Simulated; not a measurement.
# EuAl2Si2: which magnetic order is lowest

A self-consistent run ends on one state, which hangs on the start. Several orders of EuAl2Si2 are therefore started and their energies compared.

Program: an electronic-structure code. Level of theory: LDA with U = 6 eV on Eu f; plane-wave spin-polarised DFT, collinear, default PAW files, self-consistent single point. Results are calculated unless marked as measured.

### 1. Set-up

It takes space group P-3m1 (No. 164, trigonal). Conventional cell: a = 4.181 Å, b = 4.181 Å, c = 7.259 Å, α = 90.00°, β = 90.00°, γ = 120.00°. Nearest to Eu lie 6 Si at 3.07 Å. Nearest to Al lie 4 Si at 2.54 to 2.67 Å. Si has 4 Al at 2.54 to 2.67 Å and 3 Eu at 3.07 Å nearest. Farther neighbours are not listed.

### 2. Order 1, typed as ferro +

The density is converged from the given moments; the state reached depends on that start.

All moments start parallel, the simplest order.

Input file input.yaml:

```yaml
crystal:
  lattice:
    - [4.181, 0.0, 0.0]
    - [-2.0905, 3.6208522132, 0.0]
    - [0.0, 0.0, 7.259]
  atoms:
    - { symbol: Eu, position: [0.0, 0.0, 0.0], spin: 7.0 }
    - { symbol: Al, position: [0.3333333333, 0.6666666667, 0.6298] }
    - { symbol: Al, position: [0.6666666667, 0.3333333333, 0.3702] }
    - { symbol: Si, position: [0.3333333333, 0.6666666667, 0.2617] }
    - { symbol: Si, position: [0.6666666667, 0.3333333333, 0.7383] }
magnetization:
  spin_polarized: true
kpoints:
  mp_grid: { grid: [10, 10, 5] }
hamiltonian:
  xc: lda
  hubbard: { sites: [{ species: Eu, l: f, u_eff: 6.0 }] }
scf:
  occupations: { method: fermi_dirac, width: 0.1 }
checkpoint:
  write: ground.run
  compress: false
  write_wavefunctions: false
  write_every: 100000
```

The run is started by

```bash
> dft run input.yaml --threads 8 --pin off --max-ram 15360MiB --backend cpu --events-out ev --progress --plain --runs-dir out
```

Numbers of over 12 decimals in the logs are rounded to 6 here.

Output:

```text
Eu: projections on atomic orbitals take those of the free atom [Kr 4d10] 4f7 5s2 5p6 5d0 6s2, of charge +0.00 (hamiltonian.pseudopotentials.projection_atoms); the dataset's partial waves leave at most 1.0e-3 of an orbital's norm unspanned inside its sphere
Al: projections on atomic orbitals take those of the free atom [Ne] 3s2 3p1, of charge +0.00 (hamiltonian.pseudopotentials.projection_atoms); the dataset's partial waves leave at most 3.3e-8 of an orbital's norm unspanned inside its sphere
Si: projections on atomic orbitals take those of the free atom [Ne] 3s2 3p2, of charge +0.00 (hamiltonian.pseudopotentials.projection_atoms); the dataset's partial waves leave at most 6.1e-8 of an orbital's norm unspanned inside its sphere
Engine: dft, aarch64-unknown-linux-gnu
Pseudopotentials: kind: paw
Pseudopotential: Eu, paw, valence charge 17, recommended cutoff 420 eV (normal), Eu.paw
Pseudopotential: Al, paw, valence charge 3, recommended cutoff 420 eV (normal), Al.paw
Pseudopotential: Si, paw, valence charge 4, recommended cutoff 420 eV (normal), Si.paw
Functional definition: SPW92
  exchange = slater_x
  correlation = pw_c
Crystal: 5 atoms, lattice volume = 109.892 Å³
Basis set: ecut = 420 eV, 2071 PW (Γ)
Bands: 29, of which v1, the nominal top of the filled ones, is band 16 counted from 1 (15 counted from 0)
Symmetry: 12 space group operations
Space group: P-3m1 (ITA 164), of the structure as read, at distance tolerance 4.8e-5 Å
Magnetic group: BNS 164.85 (UNI 1315), of the structure as read, at distance tolerance 4.8e-5 Å
k-points: 58 of 500
Non-local potential: Eu, projectors of the file, l = 0: 3, l = 1: 2, l = 2: 2, l = 3: 3
Non-local potential: Al, projectors of the file, l = 0: 2, l = 1: 2, l = 2: 1
Non-local potential: Si, projectors of the file, l = 0: 2, l = 1: 2, l = 2: 2
PAW form: soft (Blöchl's): semilocal exchange-correlation on the pseudo side does not see the compensation charge
PAW frozen core: Eu, regenerated for the run's functional, and the local potential with it (the file was generated under x = pbe(κ = 0.804, μ = 0.219515), c = pbe(β = 0.066725))
PAW frozen core: Al, regenerated for the run's functional, and the local potential with it (the file was generated under x = pbe(κ = 0.804, μ = 0.219515), c = pbe(β = 0.066725))
PAW frozen core: Si, regenerated for the run's functional, and the local potential with it (the file was generated under x = pbe(κ = 0.804, μ = 0.219515), c = pbe(β = 0.066725))
PAW one-centre angular grid: Eu, 590 points (default); XC on 64 Gauss nodes
PAW one-centre angular grid: Al, 110 points (default); XC on 64 Gauss nodes
PAW one-centre angular grid: Si, 110 points (default); XC on 64 Gauss nodes
Initial density: superposition of atomic densities (chi_scale 0.1, normalization cell, long waves kept (reshape's long-wave potential 0.03 eV rms))
Initial wavefunctions: pseudopotential atomic-orbital guess
Functional: x = slater, c = lda
SCF iter   1: F=—  HF=-10809.086185 eV  |F-HF|=—  |Δ(HF+E_count)|=         —  Δρ=3.72e-2 (↑3.72e-2 ↓2.59e-2)  dr2=2.77e0  dr2_m=4.81e-1  M=6.974 μB ∫|m|=7.090 μB  β_m=0.30  ethr=3.10e-3  ⟨swp⟩=6.4  Hψ=18600  notcnv=0  defer=60
preconditioner: auto → Kerker (q_TF=auto, 2.209 Å⁻¹)  [metal: Δε(μ)=0.018 eV  Ē_g=8.559 eV  σ=0.100 eV  W_gap=0.04  n_scr=22 (ndim 8)  ℏωp=17.0 eV  f_vac=0.000  D(μ)=0.57/eV (n_scr^D=2)]
spin=Collinear: Kerker preconditioning applied to the charge; magnetization (m = ρ↑ − ρ↓) channel mixes plain (no charge-response kernel on spin).
SCF iter   2: F=—  HF=-10809.381078 eV  |F-HF|=—  |Δ(HF+E_count)|=   2.95e-1  Δρ=2.38e-2 (↑2.38e-2 ↓1.81e-2)  dr2=1.37e0  dr2_m=2.12e-1  M=6.992 μB ∫|m|=7.119 μB  β_m=0.52  ethr=3.10e-3  ⟨swp⟩=3.2  Hψ=6946  notcnv=0  defer=2
SCF iter   3: F=—  HF=-10810.050049 eV  |F-HF|=—  |Δ(HF+E_count)|=   6.69e-1  Δρ=1.12e-2 (↑1.12e-2 ↓5.59e-3)  dr2=3.70e-1  dr2_m=2.47e-2  M=7.027 μB ∫|m|=7.194 μB  β_m=0.60  ethr=3.10e-3  ⟨swp⟩=3.2  Hψ=9140  notcnv=0
SCF iter   4: F=—  HF=-10810.119772 eV  |F-HF|=—  |Δ(HF+E_count)|=   6.97e-2  Δρ=2.30e-3 (↑2.30e-3 ↓2.28e-3)  dr2=2.78e-2  dr2_m=1.93e-3  M=7.027 μB ∫|m|=7.208 μB  β_m=0.70  ethr=1.19e-3  ⟨swp⟩=4.3  Hψ=10205  notcnv=0  defer=3
SCF iter   5: F=—  HF=-10810.126030 eV  |F-HF|=—  |Δ(HF+E_count)|=   6.26e-3  Δρ=1.04e-3 (↑1.04e-3 ↓8.19e-4)  dr2=5.70e-3  dr2_m=1.79e-4  M=7.019 μB ∫|m|=7.191 μB  β_m=0.85  ethr=8.97e-5  ⟨swp⟩=2.2  Hψ=4976  notcnv=0
SCF iter   6: F=—  HF=-10810.131017 eV  |F-HF|=—  |Δ(HF+E_count)|=   4.99e-3  Δρ=1.07e-3 (↑1.07e-3 ↓1.93e-4)  dr2=1.50e-3  dr2_m=2.67e-4  M=7.016 μB ∫|m|=7.182 μB  β_m=0.93  ethr=1.84e-5  ⟨swp⟩=1.5  Hψ=4511  notcnv=0
SCF iter   7: F=—  HF=-10810.131045 eV  |F-HF|=—  |Δ(HF+E_count)|=   2.80e-5  Δρ=1.55e-4 (↑1.55e-4 ↓7.31e-5)  dr2=4.90e-5  dr2_m=3.51e-6  M=7.016 μB ∫|m|=7.183 μB  β_m=0.96  ethr=4.83e-6  ⟨swp⟩=2.4  Hψ=6257  notcnv=0
SCF iter   8: F=—  HF=-10810.131044 eV  |F-HF|=—  |Δ(HF+E_count)|=   1.55e-6  Δρ=7.15e-5 (↑7.15e-5 ↓1.98e-5)  dr2=1.06e-5  dr2_m=1.39e-6  M=7.016 μB ∫|m|=7.183 μB  β_m=0.98  ethr=1.58e-7  ⟨swp⟩=1.7  Hψ=4275  notcnv=0
Initial density: handed on by an earlier stage of this run
iter 1 solved again at ethr=4.88e-8 eV; its pass at ethr=3.23e-6 eV (dr2=1.51e-5 eV) is discarded
SCF iter   1: F=—  HF=-10810.131068 eV  |F-HF|=—  |Δ(HF+E_count)|=         —  Δρ=5.11e-5 (↑5.11e-5 ↓1.92e-5)  dr2=6.53e-6  dr2_m=4.64e-7  M=7.016 μB ∫|m|=7.182 μB  ethr=4.88e-8  ⟨swp⟩=2.3  Hψ=29731  notcnv=0
iteration 1: the SCF starts in the orbital order of the open f shells that the search before it chose, by its bands or by converging an SCF in each of two, with that order's moments; no other order was found more than 0.2 meV higher (one found slightly lower counts as degenerate)
preconditioner: auto → Kerker (q_TF=auto, 2.209 Å⁻¹)  [metal: Δε(μ)=0.018 eV  Ē_g=9.746 eV  σ=0.100 eV  W_gap=0.04  n_scr=22 (ndim 8)  ℏωp=18.1 eV  f_vac=0.000  D(μ)=0.69/eV (n_scr^D=2)]
spin=Collinear: Kerker preconditioning applied to the charge; magnetization (m = ρ↑ − ρ↓) channel mixes plain (no charge-response kernel on spin).
SCF iter   2: F=—  HF=-10810.131073 eV  |F-HF|=—  |Δ(HF+E_count)|=   4.73e-6  Δρ=5.53e-5 (↑5.53e-5 ↓2.30e-5)  dr2=1.60e-5  dr2_m=4.53e-7  M=7.016 μB ∫|m|=7.182 μB  β_m=0.30  ethr=2.11e-8  ⟨swp⟩=2.1  Hψ=5201  notcnv=0
SCF iter   3: F=—  HF=-10810.131071 eV  |F-HF|=—  |Δ(HF+E_count)|=   2.31e-6  Δρ=1.66e-5 (↑1.63e-5 ↓1.66e-5)  dr2=8.91e-6  dr2_m=2.70e-9  M=7.016 μB ∫|m|=7.182 μB  β_m=0.36  ethr=2.11e-8  ⟨swp⟩=1.5  Hψ=3810  notcnv=0
SCF iter   4: F=—  HF=-10810.131070 eV  |F-HF|=—  |Δ(HF+E_count)|=   9.90e-7  Δρ=1.03e-5 (↑9.59e-6 ↓1.03e-5)  dr2=3.98e-6  dr2_m=5.97e-9  M=7.016 μB ∫|m|=7.182 μB  β_m=0.58  ethr=2.11e-8  ⟨swp⟩=1.0  Hψ=3364  notcnv=0
SCF iter   5: F=-10810.131069 eV  HF=-10810.131069 eV  |F-HF|=4.70e-8  |Δ(HF+E_count)|=   7.20e-7  Δρ=2.96e-6 (↑2.85e-6 ↓2.96e-6)  dr2=8.32e-8  dr2_m=2.47e-10  M=7.016 μB ∫|m|=7.182 μB  ethr=3.23e-10  ⟨swp⟩=5.2  Hψ=13241  notcnv=0
SCF 1 converged in 5 iterations: F = -10810.131069 eV  dr2 = 8.32e-8
  greatest PAW one-centre occupation: 1.000 electrons in one spin orbital (limit 2), on the Eu atom at site 0 (counted from 0), in its partial waves of l = 0
SCF converged after 13 iterations (8 of them in the search for the orbital order of the open f shells)
Magnetization: 7.0156 μB (19.0078 up, 11.9922 down)
Absolute magnetization: 7.1825 μB (∫|ρ↑−ρ↓|, with the PAW one-centre terms)
Spin contamination: 0.0432 ħ² per cell (⟨S²⟩ above its minimum at these occupations)
Per-site moments (μB) at R_I (Å): [(6.865266, 1.267101), (-0.00787727, 1.047396), (-0.00787727, 1.047396), (-0.019932, 1.047396), (-0.019932, 1.047396)]
Free energy (F): -10810.131069 eV
Harris-Foulkes:  -10810.131069 eV  (|F-HF|=4.70e-8)
Internal energy: -10810.107175 eV  (E = F + TS)
E sigma→0 (E₀):  -10810.119122 eV
Entropy (-TS):   -0.023894 eV (-4.779 meV/atom)
Fermi energy:    7.692398 eV
--- Per-component energies (eV) ---
  E_band       = -25.632242
  E_kinetic    = 476.302598
  E_local      = -2724.037320  (includes V_loc(G=0)·N_el)
  E_nonlocal   = 559.596656
  E_hartree    = 1140.373355
  E_xc         = -362.718496
  E_vxc        = -353.772152  (∫ρ·V_xc dr)
  E_hubbard    = 0.184963  (on-site DFT+U / exact-exchange correction)
  E_vhub       = -20.512494  (the Hubbard potential's part of the band-sum identity)
  E_paw        = -8049.745490  (= ΣΔE_a)
  E_vpaw       = -243.966232  (= ΣTr[D̂ρ^β])
  E_aug_tail   = 0.000005  (compensation charges beyond the density's cutoff)
  E_ewald      = -1851.478428
  E_core_change = 1.414983  (= ΣΔE_core)
  E_smearing   = -0.023894  (= −TS)
  E_closure    = -0.000000  (closes the sum)
  Σ components = -10810.131069   (vs F -10810.131069, Δ=0.00e0)
--- Band table (eV; the first three rows and the last of 116) ---
  k-point 0 ↑: bands = [... 12 lower, 5.8183, 5.9170, 6.3650, 6.3650, 7.9147, 8.2127, 8.2127, 8.5009, ... 9 higher]
  k-point 1 ↑: bands = [... 12 lower, 5.8197, 5.9169, 6.4856, 6.4856, 7.1060, 7.8491, 7.8491, 8.1522, ... 9 higher]
  k-point 2 ↑: bands = [... 12 lower, 5.8221, 5.9169, 6.0807, 6.8082, 6.8082, 7.2842, 7.2842, 8.1240, ... 9 higher]
  k-point 57 ↓: bands = [... 12 lower, 9.1776, 9.2562, 10.8019, 11.7511, 12.0373, 12.3003, 12.8976, 13.1529, ... 9 higher]
Occupation matrices written to <dir>
```

The job ended after 8 s (8 threads of Arm Neoverse V2, shared host; peak memory 0.69 GiB).

Site moment by atom:

| atom | site moment (μB) |
| --- | --- |
| Eu1 | 6.87 |
| Al2 | -0.01 |
| Al3 | -0.01 |
| Si4 | -0.02 |
| Si5 | -0.02 |

The run ends ferromagnetic, with moments up to 6.87 μB.

### 3. Start 2: antiferro q=(0,1/2,0) +−

Wavevectors q are in fractions of the reciprocal vectors of the first cell as typed.

Now an order with opposed moments, at the same cutoff and smearing.

This order needs a doubled cell of 10 atoms.

input.yaml, the sections that differ from step 2:

```yaml
crystal:
  lattice:
    - [4.181, 0.0, 0.0]
    - [-4.181, 7.2417044264, 0.0]
    - [0.0, 0.0, 7.259]
  atoms:
    - { symbol: Eu, position: [0.0, 0.0, 0.0], spin: 7.0 }
    - { symbol: Eu, position: [0.0, 0.5, 0.0], spin: -7.0 }
    - { symbol: Al, position: [0.3333333333, 0.3333333334, 0.6298] }
    - { symbol: Al, position: [0.3333333333, 0.8333333333, 0.6298] }
    - { symbol: Al, position: [0.6666666667, 0.1666666666, 0.3702] }
    - { symbol: Al, position: [0.6666666667, 0.6666666666, 0.3702] }
    - { symbol: Si, position: [0.3333333333, 0.3333333334, 0.2617] }
    - { symbol: Si, position: [0.3333333333, 0.8333333333, 0.2617] }
    - { symbol: Si, position: [0.6666666667, 0.1666666666, 0.7383] }
    - { symbol: Si, position: [0.6666666667, 0.6666666666, 0.7383] }
# magnetization, kpoints, hamiltonian, scf, checkpoint: as in step 2
```

Output:

```text
[...]
Crystal: 10 atoms, lattice volume = 219.785 Å³
Basis set: ecut = 420 eV, 4225 PW (Γ)
Bands: 53, of which v1, the nominal top of the filled ones, is band 31 counted from 1 (30 counted from 0)
Symmetry: 4 space group operations
[...]
k-points: 156 of 500
[...]
Starting magnetic order: antiferromagnet; a translation exchanges its spin sublattices: spin-degenerate at every k-point
[...]
SCF iter   1: F=—  HF=-21618.106302 eV  |F-HF|=—  |Δ(HF+E_count)|=         —  Δρ=3.23e-2 (↑3.23e-2 ↓3.22e-2)  dr2=5.57e0  dr2_m=9.69e-1  M=0.000 μB ∫|m|=14.028 μB  β_m=0.30  ethr=3.10e-3  ⟨swp⟩=6.9  Hψ=81561  notcnv=0  defer=317
[...]
SCF iter   9: F=-21620.251536 eV  HF=-21620.251536 eV  |F-HF|=4.50e-9  |Δ(HF+E_count)|=   4.67e-8  Δρ=1.03e-6 (↑1.03e-6 ↓8.12e-7)  dr2=7.37e-9  dr2_m=4.13e-10  M=0.000 μB ∫|m|=14.289 μB  ethr=1.57e-10  ⟨swp⟩=5.9  Hψ=70938  notcnv=0
SCF 1 converged in 9 iterations: F = -21620.251536 eV  dr2 = 7.37e-9
[...]
SCF converged after 18 iterations (9 of them in the search for the orbital order of the open f shells)
Magnetization: 0.0000 μB (31.0000 up, 31.0000 down)
Absolute magnetization: 14.2907 μB (∫|ρ↑−ρ↓|, with the PAW one-centre terms)
[...]
Per-site moments (μB) at R_I (Å): [(6.867132, 1.267101), (-6.867130, 1.267101), (-0.00133856, 1.047396), (0.00133845, 1.047396), (0.00133845, 1.047396), (-0.00133856, 1.047396), (0.00138292, 1.047396), (-0.00138315, 1.047396), (-0.00138315, 1.047396), (0.00138292, 1.047396)]
Free energy (F): -21620.251536 eV
[...]
Internal energy: -21620.199878 eV  (E = F + TS)
E sigma→0 (E₀):  -21620.225707 eV
Entropy (-TS):   -0.051659 eV (-5.166 meV/atom)
Fermi energy:    7.709587 eV
[...]
--- Band table (eV; the first three rows and the last of 312) ---
  k-point 0 ↑: bands = [... 27 lower, 6.4079, 7.4211, 7.9078, 8.0969, 8.1010, 8.5690, 8.6815, 9.4539, ... 18 higher]
  k-point 1 ↑: bands = [... 27 lower, 6.6450, 7.0991, 7.5443, 7.7888, 7.7895, 8.1475, 9.3384, 9.4957, ... 18 higher]
  k-point 2 ↑: bands = [... 27 lower, 6.9033, 6.9919, 7.2819, 7.2876, 7.7671, 8.1406, 8.5535, 9.3312, ... 18 higher]
  k-point 155 ↓: bands = [... 27 lower, 5.9622, 6.0269, 6.4290, 6.6845, 8.6951, 8.7992, 9.0952, 9.2963, ... 18 higher]
Occupation matrices written to <dir>
```

The job ended after 1.8 min (8 threads; peak memory 3.1 GiB).

Site moment by atom:

| atom | site moment (μB) |
| --- | --- |
| Eu1 | 6.87 |
| Eu2 | -6.87 |
| Al3 | 0.00 |
| Al4 | 0.00 |
| Al5 | 0.00 |
| Al6 | 0.00 |
| Si7 | 0.00 |
| Si8 | 0.00 |
| Si9 | 0.00 |
| Si10 | 0.00 |

The run ends antiferromagnetic, with moments up to 6.87 μB, 1.06 meV an atom above the first run in free energy.

### 4. Ranking

Lowest of the starts tried; no proof of the ground state. Ranking, by row:

| typed order | final state | order kept | energy over the lowest (meV an atom) | energy (meV a magnetic atom) | largest moment (μB) | net moment (μB a cell) | atoms |
| --- | --- | --- | --- | --- | --- | --- | --- |
| ferro + | ferromagnetic | yes | 0 | 0 | 6.865 | 7.016 | 5 |
| antiferro q=(0,1/2,0) +- | antiferromagnetic | yes | 1.06 | 5.301 | 6.867 | 0 | 10 |

### 5. What came out

```json
{"lowest state found": "ferromagnetic (typed ferro +)", "largest site moment in that state": "6.87 μB", "net moment a cell in that state": "7.02 μB", "next state": "antiferromagnetic, 5.30 meV a magnetic atom higher"}
```

In words: Of the runs that finished, the ferromagnetic state from the start «ferro +» lies lowest, with moments up to 6.87 μB, 5.3 meV a magnetic atom below the next, an antiferromagnetic state. The moments on Eu change by no more than 1 % between the orders, so they keep their size. A coupling run on the lowest state with moments reads a negative rotation (-2.5 meV a cell at q = (0.00, 0.00, -0.50) of its cell, a point of a coarse mesh), so another order, collinear or not, may lie lower; for orders in the ranking the self-consistent energies outweigh this reading. These are free energies at a smearing of 0.1 eV; extrapolated to zero width the step to the next state is 6.27 meV a magnetic atom.

**Limits.** The k meshes of the cells are not all equivalent, which blurs small differences. Only free energies at a smearing of 0.1 eV are compared; with states at the Fermi level the differences shift at zero width. Only 2 distinct end states were reached, which is no proof of the ground state: further patterns and wavevectors are not in the ranking. The cell is a database entry; whether it is the phase that this substance takes at low temperature was not checked, so the results belong to this structure alone. The 4f shell is half filled, so it carries no orbital moment to first order.

[Logs and program files are shortened in this print: banners, set-up blocks, solver, clock and traceback lines can be left out without a mark of their own.]

[Logs are printed without paths, hosts, clocks, repeated set-up lines and the standing remarks that a program may print on its own settings, such as how far it seeks lower states.]

[Hosts, paths, dates, database ids (printed as entryN), source tags and the programs' standing remarks are cut or masked in the printed files.]

[Where a cell is said to come from a database of computed structures, the database is the Materials Project.]
